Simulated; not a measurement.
# Charge state −1 of N_Al in AlN (P6_3mc)

How does the lattice of AlN (P6_3mc) respond to N_Al at charge −1, and which states lie at the filling edge? The model is a cell of 72 host atoms with 1 Al taken out and 1 N put in.

Method: plane-wave PAW DFT, r2SCAN; relaxation and single points of a defect supercell at fixed charge in a uniform background.

## (1) Set-up

The cell holds 72 atoms: 35 Al and 37 N. Its edges and angles: a = 9.320 Å, b = 9.320 Å, c = 9.957 Å, α = 90.0°, β = 90.0°, γ = 120.0°. It derives from AlN (space group P6_3mc). Nearest the centre at fractional (0.444, 0.556, 0.500): N34 at 0.00 Å, N11 at 1.89 Å, N43 at 1.89 Å, N35 at 1.89 Å, N40 at 1.90 Å, Al9 at 3.07 Å, Al13 at 3.07 Å, Al41 at 3.07 Å. The cell carries charge −1.

As a file:

```xyz
72
Lattice="9.3201 0.0000 0.0000 -4.6600 8.0714 0.0000 0.0000 0.0000 9.9571" Properties=species:S:1:pos:R:3 pbc="T T T"
Al    1.5533    0.8968    2.4853
Al    0.0000    1.7937    4.9746
N     1.5533    0.8968    4.3851
N     0.0000    1.7937    1.8958
Al    1.5533    0.8968    7.4639
Al    0.0000    1.7937    9.9532
N     1.5533    0.8968    9.3637
N     0.0000    1.7937    6.8744
Al    0.0000    3.5873    2.4853
Al   -1.5533    4.4841    4.9746
N     0.0000    3.5873    4.3851
N    -1.5533    4.4841    1.8958
Al    0.0000    3.5873    7.4639
Al   -1.5533    4.4841    9.9532
N     0.0000    3.5873    9.3637
N    -1.5533    4.4841    6.8744
Al   -1.5533    6.2778    2.4853
Al   -3.1067    7.1746    4.9746
N    -1.5533    6.2778    4.3851
N    -3.1067    7.1746    1.8958
Al   -1.5533    6.2778    7.4639
Al   -3.1067    7.1746    9.9532
N    -1.5533    6.2778    9.3637
N    -3.1067    7.1746    6.8744
Al    4.6600    0.8968    2.4853
Al    3.1067    1.7937    4.9746
N     4.6600    0.8968    4.3851
N     3.1067    1.7937    1.8958
Al    4.6600    0.8968    7.4639
Al    3.1067    1.7937    9.9532
N     4.6600    0.8968    9.3637
N     3.1067    1.7937    6.8744
Al    3.1067    3.5873    2.4853
N     1.5533    4.4841    4.9746
N     3.1067    3.5873    4.3851
N     1.5533    4.4841    1.8958
Al    3.1067    3.5873    7.4639
Al    1.5533    4.4841    9.9532
N     3.1067    3.5873    9.3637
N     1.5533    4.4841    6.8744
Al    1.5533    6.2778    2.4853
Al    0.0000    7.1746    4.9746
N     1.5533    6.2778    4.3851
N     0.0000    7.1746    1.8958
Al    1.5533    6.2778    7.4639
Al    0.0000    7.1746    9.9532
N     1.5533    6.2778    9.3637
N     0.0000    7.1746    6.8744
Al    7.7667    0.8968    2.4853
Al    6.2134    1.7937    4.9746
N     7.7667    0.8968    4.3851
N     6.2134    1.7937    1.8958
Al    7.7667    0.8968    7.4639
Al    6.2134    1.7937    9.9532
N     7.7667    0.8968    9.3637
N     6.2134    1.7937    6.8744
Al    6.2134    3.5873    2.4853
Al    4.6600    4.4841    4.9746
N     6.2134    3.5873    4.3851
N     4.6600    4.4841    1.8958
Al    6.2134    3.5873    7.4639
Al    4.6600    4.4841    9.9532
N     6.2134    3.5873    9.3637
N     4.6600    4.4841    6.8744
Al    4.6600    6.2778    2.4853
Al    3.1067    7.1746    4.9746
N     4.6600    6.2778    4.3851
N     3.1067    7.1746    1.8958
Al    4.6600    6.2778    7.4639
Al    3.1067    7.1746    9.9532
N     4.6600    6.2778    9.3637
N     3.1067    7.1746    6.8744
```

Screening for the image-charge correction: ε∞ = (4.48, 4.48, 4.71), ε0 = (8.13, 8.13, 9.66), from a response run on this crystal (DFPT, PBEsol) at that run's own cell.

The cell's shortest repeat is 9.3 Å.

Spin is on, and the cell's moment is fixed at 1 μB.

## (2) Geometry, r2SCAN

Each atom starts 0.05 Å or so off its site in a random direction: a symmetric start keeps its symmetry, and would miss off-centre moves and Jahn–Teller distortions. Forces are taken at one point at (¼, ¼, ¼). The cell holds 1 electron more than the neutral one, with a uniform background that keeps it neutral on the whole. The electron count is odd, so at least one spin is unpaired; this run locks the moment at 1 μB.

qm1_M1.relax/input.yaml

```yaml
crystal:
  lattice:
    - [9.32008818, 9.0e-08, 0.0]
    - [-4.66004417, 8.07143309, 0.0]
    - [0.0, 0.0, 9.95712071]
  atoms:
    - { symbol: Al, position: [0.22222222, 0.11111111, 0.24960226] }
    - { symbol: Al, position: [0.11111111, 0.22222222, 0.49960226] }
    - { symbol: "N", position: [0.22222222, 0.11111111, 0.44039774] }
    - { symbol: "N", position: [0.11111111, 0.22222222, 0.19039774] }
    - { symbol: Al, position: [0.22222222, 0.11111111, 0.74960226] }
    - { symbol: Al, position: [0.11111111, 0.22222222, 0.99960226] }
    - { symbol: "N", position: [0.22222222, 0.11111111, 0.94039774] }
    - { symbol: "N", position: [0.11111111, 0.22222222, 0.69039774] }
    - { symbol: Al, position: [0.22222222, 0.44444444, 0.24960226] }
    - { symbol: Al, position: [0.11111111, 0.55555556, 0.49960226] }
    - { symbol: "N", position: [0.22222222, 0.44444444, 0.44039774] }
    - { symbol: "N", position: [0.11111111, 0.55555556, 0.19039774] }
    - { symbol: Al, position: [0.22222222, 0.44444444, 0.74960226] }
    - { symbol: Al, position: [0.11111111, 0.55555556, 0.99960226] }
    - { symbol: "N", position: [0.22222222, 0.44444444, 0.94039774] }
    - { symbol: "N", position: [0.11111111, 0.55555556, 0.69039774] }
    - { symbol: Al, position: [0.22222222, 0.77777778, 0.24960226] }
    - { symbol: Al, position: [0.11111111, 0.88888889, 0.49960226] }
    - { symbol: "N", position: [0.22222222, 0.77777778, 0.44039774] }
    - { symbol: "N", position: [0.11111111, 0.88888889, 0.19039774] }
    - { symbol: Al, position: [0.22222222, 0.77777778, 0.74960226] }
    - { symbol: Al, position: [0.11111111, 0.88888889, 0.99960226] }
    - { symbol: "N", position: [0.22222222, 0.77777778, 0.94039774] }
    - { symbol: "N", position: [0.11111111, 0.88888889, 0.69039774] }
    - { symbol: Al, position: [0.55555556, 0.11111111, 0.24960226] }
    - { symbol: Al, position: [0.44444444, 0.22222222, 0.49960226] }
    - { symbol: "N", position: [0.55555556, 0.11111111, 0.44039774] }
    - { symbol: "N", position: [0.44444444, 0.22222222, 0.19039774] }
    - { symbol: Al, position: [0.55555556, 0.11111111, 0.74960226] }
    - { symbol: Al, position: [0.44444444, 0.22222222, 0.99960226] }
    - { symbol: "N", position: [0.55555556, 0.11111111, 0.94039774] }
    - { symbol: "N", position: [0.44444444, 0.22222222, 0.69039774] }
    - { symbol: Al, position: [0.55555556, 0.44444444, 0.24960226] }
    - { symbol: "N", position: [0.44444444, 0.55555556, 0.49960226] }
    - { symbol: "N", position: [0.55555556, 0.44444444, 0.44039774] }
    - { symbol: "N", position: [0.44444444, 0.55555556, 0.19039774] }
    - { symbol: Al, position: [0.55555556, 0.44444444, 0.74960226] }
    - { symbol: Al, position: [0.44444444, 0.55555556, 0.99960226] }
    - { symbol: "N", position: [0.55555556, 0.44444444, 0.94039774] }
    - { symbol: "N", position: [0.44444444, 0.55555556, 0.69039774] }
    - { symbol: Al, position: [0.55555556, 0.77777778, 0.24960226] }
    - { symbol: Al, position: [0.44444444, 0.88888889, 0.49960226] }
    - { symbol: "N", position: [0.55555556, 0.77777778, 0.44039774] }
    - { symbol: "N", position: [0.44444444, 0.88888889, 0.19039774] }
    - { symbol: Al, position: [0.55555556, 0.77777778, 0.74960226] }
    - { symbol: Al, position: [0.44444444, 0.88888889, 0.99960226] }
    - { symbol: "N", position: [0.55555556, 0.77777778, 0.94039774] }
    - { symbol: "N", position: [0.44444444, 0.88888889, 0.69039774] }
    - { symbol: Al, position: [0.88888889, 0.11111111, 0.24960226] }
    - { symbol: Al, position: [0.77777778, 0.22222222, 0.49960226] }
    - { symbol: "N", position: [0.88888889, 0.11111111, 0.44039774] }
    - { symbol: "N", position: [0.77777778, 0.22222222, 0.19039774] }
    - { symbol: Al, position: [0.88888889, 0.11111111, 0.74960226] }
    - { symbol: Al, position: [0.77777778, 0.22222222, 0.99960226] }
    - { symbol: "N", position: [0.88888889, 0.11111111, 0.94039774] }
    - { symbol: "N", position: [0.77777778, 0.22222222, 0.69039774] }
    - { symbol: Al, position: [0.88888889, 0.44444444, 0.24960226] }
    - { symbol: Al, position: [0.77777778, 0.55555556, 0.49960226] }
    - { symbol: "N", position: [0.88888889, 0.44444444, 0.44039774] }
    - { symbol: "N", position: [0.77777778, 0.55555556, 0.19039774] }
    - { symbol: Al, position: [0.88888889, 0.44444444, 0.74960226] }
    - { symbol: Al, position: [0.77777778, 0.55555556, 0.99960226] }
    - { symbol: "N", position: [0.88888889, 0.44444444, 0.94039774] }
    - { symbol: "N", position: [0.77777778, 0.55555556, 0.69039774] }
    - { symbol: Al, position: [0.88888889, 0.77777778, 0.24960226] }
    - { symbol: Al, position: [0.77777778, 0.88888889, 0.49960226] }
    - { symbol: "N", position: [0.88888889, 0.77777778, 0.44039774] }
    - { symbol: "N", position: [0.77777778, 0.88888889, 0.19039774] }
    - { symbol: Al, position: [0.88888889, 0.77777778, 0.74960226] }
    - { symbol: Al, position: [0.77777778, 0.88888889, 0.99960226] }
    - { symbol: "N", position: [0.88888889, 0.77777778, 0.94039774] }
    - { symbol: "N", position: [0.77777778, 0.88888889, 0.69039774] }
  host:
    repeats: [3, 3, 2]
    atoms:
      - { symbol: Al, position: [0.66666667, 0.33333333, 0.49920451] }
      - { symbol: Al, position: [0.33333333, 0.66666667, 0.99920451] }
      - { symbol: "N", position: [0.66666667, 0.33333333, 0.88079549] }
      - { symbol: "N", position: [0.33333333, 0.66666667, 0.38079549] }
total_charge: -1
basis:
  ecutwfc: 500
  xc_grid: 2
hamiltonian:
  xc: r2scan
kpoints:
  mp_grid: { grid: [1, 1, 1], shift: [0.25, 0.25, 0.25] }
magnetization:
  spin_polarized: true
  initial_magnetization: 1
  spin_locking: { lock_magnetization: hard }
scf:
  occupations: { method: fixed }
  max_iter: 60
output:
  forces: true
  charged_corrections:
    epsilon: [4.48, 4.48, 4.71]
    static_epsilon: [8.13, 8.13, 9.66]
    defect_position: [0.444444, 0.555556, 0.499602]
relax:
  f_tol: 0.02
  max_steps: 80
  random_displacement: { amplitude: 0.05, seed: 2385 }
checkpoint:
  write: "../qm1_M1.relax.run"
  compress: false
  write_wavefunctions: true
  write_every: 100000
```

The run is started by

```
> dft run input.yaml --threads 4 --pin off --max-ram 7536MiB --backend cpu --events-out ev --progress --plain --runs-dir out
```

Numbers of over 12 decimals in the logs are rounded to 6 here.

What it wrote:

```text
[... repeated set-up lines and file paths are left out, and long positions are rounded to six places ...]
Warning: This run holds its total moment fixed (magnetization.spin_locking.lock_magnetization: hard) and mixes its density by anderson or broyden (scf.mixing.algorithm, typed or taken by auto). [...]
Engine: dft, aarch64-unknown-linux-gnu
Pseudopotentials: kind: paw
Pseudopotential: Al, paw, valence charge 3, recommended cutoff 500 eV (meta_gga), Al.paw
Pseudopotential: N, paw, valence charge 5, recommended cutoff 500 eV (meta_gga), N.paw
Functional definition: r2SCAN
  parameter k0 = 0.174
  parameter k1 = 0.065
  parameter a1 = 4.9479
  exchange = r2scan_x(k0 = k0, k1 = k1, a1 = a1)
  correlation = r2scan_c
Crystal: 72 atoms, lattice volume = 749.039 Å³
Basis set: ecut = 500 eV, 18913 PW (Γ), exchange–correlation on 144×144×150 points (8 copies of the dense FFT grid, shifted against one another)
Bands: 218, of which v1, the nominal top of the filled ones, is band 146 counted from 1 (145 counted from 0)
Symmetry: 1 space group operations
k-points: 1
Non-local potential: Al, projectors of the file, l = 0: 2, l = 1: 2, l = 2: 1
Non-local potential: N, projectors of the file, l = 0: 2, l = 1: 2, l = 2: 1
PAW form: soft (Blöchl's): semilocal exchange-correlation on the pseudo side does not see the compensation charge
PAW frozen core: Al, regenerated for the run's functional (the file was generated under x = pbe(κ = 0.804, μ = 0.219515), c = pbe(β = 0.066725))
PAW frozen core: N, regenerated for the run's functional (the file was generated under x = pbe(κ = 0.804, μ = 0.219515), c = pbe(β = 0.066725))
PAW one-centre angular grid: Al, 302 points (default); XC on 160 Gauss nodes
PAW one-centre angular grid: N, 302 points (default); XC on 160 Gauss nodes
Initial density: superposition of atomic densities (chi_scale 0.1, normalization cell, long waves kept (reshape's long-wave potential 0.35 eV rms))
Starting moments: Σ|m| = 1 μB on 72 of 72 sites
Initial wavefunctions: pseudopotential atomic-orbital guess
Functional: x = r2scan, c = r2scan; τ floored in thin density (d = 2e-4 eV/Å³)
SCF iter   1: F=—  HF=-33285.075081 eV  |F-HF|=—  |Δ(HF+E_count)|=         —  Δρ=6.85e-2 (↑6.85e-2 ↓6.85e-2)  dr2=1.87e2  dr2_τ=5.27e0  dr2_m=4.68e-3  M=1.000 μB ∫|m|=1.001 μB  β_m=1.20  ethr=3.10e-3  ⟨swp⟩=4.0  Hψ=1390  notcnv=0  defer=136
preconditioner: auto → Resta (q_TF=auto, 2.331 Å⁻¹)  ε∞=3.3  [insulator: Δε(μ)=0.630 eV  Ē_g=15.099 eV  n_scr=156 (ndim 8)  ℏωp=23.1 eV  f_vac=0.000  ε∞_Penn≈3.3]
spin=Collinear: Resta preconditioning applied to the charge; magnetization (m = ρ↑ − ρ↓) channel mixes plain (no charge-response kernel on spin).
SCF iter   2: F=—  HF=-33250.067474 eV  |F-HF|=—  |Δ(HF+E_count)|=    3.50e1  Δρ=3.60e-2 (↑3.60e-2 ↓3.43e-2)  dr2=4.26e1  dr2_τ=6.50e-1  dr2_m=3.49e-1  M=1.000 μB ∫|m|=1.132 μB  β_m=1.20  ethr=3.10e-3  ⟨swp⟩=4.0  Hψ=765  notcnv=0  defer=141  κ⁻¹=1.0e0(r=1)
SCF iter   3: F=—  HF=-33246.193828 eV  |F-HF|=—  |Δ(HF+E_count)|=    3.87e0  Δρ=1.94e-2 (↑1.91e-2 ↓1.94e-2)  dr2=8.84e0  dr2_τ=1.13e-1  dr2_m=2.54e-2  M=1.000 μB ∫|m|=1.248 μB  β_m=1.20  ethr=3.10e-3  ⟨swp⟩=2.5  Hψ=759  notcnv=0  defer=137  κ⁻¹=1.1e-1(r=2)
SCF iter   4: F=—  HF=-33247.210969 eV  |F-HF|=—  |Δ(HF+E_count)|=    1.02e0  Δρ=1.27e-2 (↑1.24e-2 ↓1.27e-2)  dr2=2.42e0  dr2_τ=3.62e-2  dr2_m=9.26e-3  M=1.000 μB ∫|m|=1.186 μB  β_m=1.20  ethr=3.04e-3  ⟨swp⟩=3.0  Hψ=645  notcnv=0  defer=140  κ⁻¹=7.7e-3(r=3)
SCF iter   5: F=—  HF=-33247.510351 eV  |F-HF|=—  |Δ(HF+E_count)|=   2.99e-1  Δρ=4.43e-3 (↑4.43e-3 ↓4.29e-3)  dr2=2.78e-1  dr2_τ=5.86e-3  dr2_m=5.01e-3  M=1.000 μB ∫|m|=1.164 μB  β_m=1.20  ethr=8.31e-4  ⟨swp⟩=2.0  Hψ=675  notcnv=0  defer=140  κ⁻¹=2.2e-3(r=4)
SCF iter   6: F=—  HF=-33247.546500 eV  |F-HF|=—  |Δ(HF+E_count)|=   3.61e-2  Δρ=1.26e-3 (↑1.07e-3 ↓1.26e-3)  dr2=1.88e-2  dr2_τ=5.54e-4  dr2_m=1.51e-3  M=1.000 μB ∫|m|=1.180 μB  β_m=1.20  ethr=9.54e-5  ⟨swp⟩=3.0  Hψ=602  notcnv=0  defer=141  κ⁻¹=3.2e-4(r=5)
SCF iter   7: F=—  HF=-33247.553232 eV  |F-HF|=—  |Δ(HF+E_count)|=   6.73e-3  Δρ=6.89e-4 (↑6.89e-4 ↓6.65e-4)  dr2=6.43e-3  dr2_τ=1.29e-4  dr2_m=8.21e-5  M=1.000 μB ∫|m|=1.185 μB  β_m=1.20  ethr=6.48e-6  ⟨swp⟩=3.0  Hψ=607  notcnv=0  defer=141  κ⁻¹=4.9e-5(r=6)
SCF iter   8: F=—  HF=-33247.553820 eV  |F-HF|=—  |Δ(HF+E_count)|=   5.87e-4  Δρ=3.73e-4 (↑3.73e-4 ↓3.64e-4)  dr2=1.99e-3  dr2_τ=4.03e-5  dr2_m=1.72e-5  M=1.000 μB ∫|m|=1.182 μB  β_m=1.20  ethr=2.21e-6  ⟨swp⟩=2.0  Hψ=703  notcnv=0  defer=141  κ⁻¹=1.1e-5(r=7)
SCF iter   9: F=—  HF=-33247.554411 eV  |F-HF|=—  |Δ(HF+E_count)|=   5.91e-4  Δρ=1.38e-4 (↑1.38e-4 ↓1.35e-4)  dr2=3.48e-4  dr2_τ=4.77e-6  dr2_m=3.10e-6  M=1.000 μB ∫|m|=1.181 μB  β_m=1.20  ethr=6.83e-7  ⟨swp⟩=2.0  Hψ=532  notcnv=0  defer=141  κ⁻¹=2.2e-6(r=8)
SCF iter  10: F=—  HF=-33247.554537 eV  |F-HF|=—  |Δ(HF+E_count)|=   1.26e-4  Δρ=4.86e-5 (↑4.86e-5 ↓4.71e-5)  dr2=4.55e-5  dr2_τ=5.83e-7  dr2_m=4.83e-7  M=1.000 μB ∫|m|=1.181 μB  β_m=1.20  ethr=1.20e-7  ⟨swp⟩=2.0  Hψ=598  notcnv=0  defer=141  κ⁻¹=1.4e-6(r=8)
[...]
relax step  21: F+E_penalty+E_count = -33251.48904200 eV  Δ(F+E_penalty+E_count) = -1.899e-5 eV  max|allowed force component| = 1.166e-2 eV/Å  Δτ_max = 0.0007 Å  (5 SCF iters, accepted)
NSCF: frozen V_eff on 1 k-points
the band table was solved once a step of the walk had ended and its energy, with any forces and stress, was formed, with the checks that follow a solve (2383 applications of the Hamiltonian). They found nothing against the state; [...]
iter 1 solved again at ethr=1.18e-11 eV; its pass at ethr=3.10e-3 eV (dr2=3.44e-8 eV) is discarded
SCF iter   1: F=—  HF=-33251.489042 eV  |F-HF|=—  |Δ(HF+E_count)|=         —  Δρ=1.33e-6 (↑1.30e-6 ↓1.33e-6)  dr2=3.45e-8  dr2_τ=3.60e-10  dr2_m=5.28e-10  M=1.000 μB ∫|m|=1.335 μB  β_m=1.20  ethr=1.18e-11  ⟨swp⟩=1.0  Hψ=1212  notcnv=0
SCF iter   2: F=-33251.489042 eV  HF=-33251.489042 eV  |F-HF|=3.25e-9  |Δ(HF+E_count)|=   4.07e-9  Δρ=9.74e-7 (↑9.53e-7 ↓9.74e-7)  dr2=1.94e-8  dr2_τ=1.52e-10  dr2_m=6.60e-11  M=1.000 μB ∫|m|=1.335 μB  ethr=1.18e-11  ⟨swp⟩=2.5  Hψ=845  notcnv=0
SCF 22 converged in 2 iterations: F = -33251.489042 eV  dr2 = 1.94e-8
NSCF: frozen V_eff on 1 k-points
the band table was solved once a step of the walk had ended and its energy, with any forces and stress, was formed, with the checks that follow a solve (1605 applications of the Hamiltonian). They found nothing against the state; [...]
SCF converged after 2 iterations
Stability not checked: this state was not tested for a lower state beside it, because the mixer in use, unlike msr1, does not test its closes by its own steps (another_mixer; see scf.mixing.algorithm and scf.lower_state_search)
Magnetization: 1.0000 μB (146.0000 up, 145.0000 down)
Absolute magnetization: 1.3385 μB (∫|ρ↑−ρ↓|, with the PAW one-centre terms)
Spin contamination: 0.0282 ħ² per cell (⟨S²⟩ above its minimum at these occupations)
Per-site moments (μB) at R_I (Å): [(4.623159131645103e-5, 0.772513), (0.000295782, 0.751766), (0.0025072, 0.766755), [... 69 left out ...]
Free energy (F): -33251.489042 eV
Harris-Foulkes:  -33251.489042 eV  (|F-HF|=3.25e-9)
Internal energy: -33251.489042 eV  (E = F + TS)
E sigma→0 (E₀):  -33251.489042 eV
Fermi energy:    8.284114 (↑ 8.284114, ↓ 7.949128) eV
--- Per-component energies (eV) ---
  E_band       = 365.120413
  E_kinetic    = 5895.872349
  E_local      = -8366.403108  (includes V_loc(G=0)·N_el)
  E_nonlocal   = 1998.849278
  E_hartree    = 2909.298604
  E_xc         = -3588.002861
  E_vxc        = -4353.277132  (∫ρ·V_xc dr)
  E_paw        = -21345.256308  (= ΣΔE_a)
  E_vpaw       = -863.722268  (= ΣTr[D̂ρ^β])
  E_aug_tail   = 0.000695  (compensation charges beyond the density's cutoff)
  E_vtau       = 235.202877  (kinetic-family band-sum trace: ∫τ·v_τ [+ j·A + Jᵃ·Aᵃ] dr)
  E_ewald      = -10752.650020
  E_core_change = -3.197671  (= ΣΔE_core)
  E_smearing   = -0.000000  (= −TS)
  E_closure    = -0.000000  (closes the sum)
  E_deformation_potential = -17.055859  (in the stress; not in F)
  Σ components = -33251.489042   (vs F -33251.489042, Δ=0.00e0)
--- Forces (eV/Å), atoms counted from 1 ---
  atom   1  Al    -0.00047027    -0.00027931     0.00040171
  atom   2  Al    -0.00040564     0.00114648     0.00009501
  [... 6 atoms left out ...]
  atom   9  Al    -0.00100897    -0.00017481     0.00067127
  [... 1 atom left out ...]
  atom  11  N      0.00022507    -0.00054421     0.00115577
  [... 1 atom left out ...]
  atom  13  Al     0.00001007     0.00016157    -0.00010057
  [... 19 atoms left out ...]
  atom  33  Al     0.00138463    -0.00094401    -0.00304621
  atom  34  N      0.00826750    -0.00193611    -0.00342788
  atom  35  N     -0.01173314     0.00349994     0.00646364
  [... 4 atoms left out ...]
  atom  40  N      0.00020989    -0.00073093    -0.00008879
  atom  41  Al    -0.00005732     0.00056576    -0.00032441
  [... 1 atom left out ...]
  atom  43  N     -0.00015650     0.00083647     0.00075744
  [... 1 atom left out ...]
  atom  45  Al     0.00004750    -0.00060178    -0.00010865
  [... 27 atoms left out ...]
  max |Σ_I F_I| component: 2.43e-2 eV/Å
--- Charged-cell corrections in eV (Makov–Payne, q = -1.000 e, ε = [8.130, 8.130, 9.660]) ---
  F (periodic)     = -33251.489042  (uncorrected; the corrections below are reported, never added to it)
  E_corr1          = +0.263119  (monopole, q²α_M/2ε̄L, of the cell on which ε is isotropic)
  F Makov-Payne    = -33251.225923  (F + E_corr1; no measured alignment; for a localised charge, not one spread in a band: unchecked)
  no potential alignment in this run, which stands beside a crystal: run the host's input off dft write-host-input, and read the two finished runs by dft place-levels (neither reads a slab, a wire or a sheet, whose cell leaves a vacuum)
--- Band table (eV) ---
  k-point 0 ↑: bands = ["-13.7236", "-8.9088", "-8.6678", "-8.5008", [... 210 left out ...] "17.7417", "17.8551", "17.9451", "18.0851"]
  k-point 0 ↓: bands = ["-13.1513", "-8.9073", "-8.6638", "-8.4983", [... 210 left out ...] "17.7546", "17.8646", "17.9826", "18.1269"]
--- Relaxed structure (21 steps of the walk, 18 accepted, 0 SCFs on fresh bases) ---
  F+E_penalty+E_count = -33251.48904200 eV   max|allowed force component| = 1.166e-2 eV/Å
  atoms:
    - { symbol: Al, position: [0.221289, 0.112237, 0.249636] }
    - { symbol: Al, position: [0.113255, 0.226481, 0.499603] }
    [... 6 atoms left out ...]
    - { symbol: Al, position: [0.223520, 0.446806, 0.246530] }
    [... 1 atom left out ...]
    - { symbol: N, position: [0.202276, 0.434340, 0.429493] }
    [... 1 atom left out ...]
    - { symbol: Al, position: [0.223444, 0.446585, 0.750800] }
    [... 19 atoms left out ...]
    - { symbol: Al, position: [0.554331, 0.448948, 0.233161] }
    - { symbol: N, position: [0.455853, 0.484618, 0.498019] }
    - { symbol: N, position: [0.550446, 0.440726, 0.434800] }
    [... 4 atoms left out ...]
    - { symbol: N, position: [0.446561, 0.557817, 0.731683] }
    - { symbol: Al, position: [0.555114, 0.778977, 0.251971] }
    [... 1 atom left out ...]
    - { symbol: N, position: [0.566407, 0.799590, 0.433272] }
    [... 1 atom left out ...]
    - { symbol: Al, position: [0.556597, 0.780436, 0.749778] }
    [... 27 atoms left out ...]
```

Elapsed: 9.9 min, on 4 threads of Arm Neoverse V1, shared host; peak memory 2.7 GiB.

[end of part 1 of 2]

[Logs are printed without paths, hosts, clocks, repeated set-up lines and the standing remarks that a program may print on its own settings, such as how far it seeks lower states.]

[Hosts, paths, dates, database ids (printed as entryN), source tags and the programs' standing remarks are cut or masked in the printed files.]

[A defect's name tells the site on which it was built; relaxed atoms can leave that site.]

[For some hosts the program warned that the k-mesh of the response run may be too coarse for force constants and the static dielectric constant; such warnings are not shown here.]
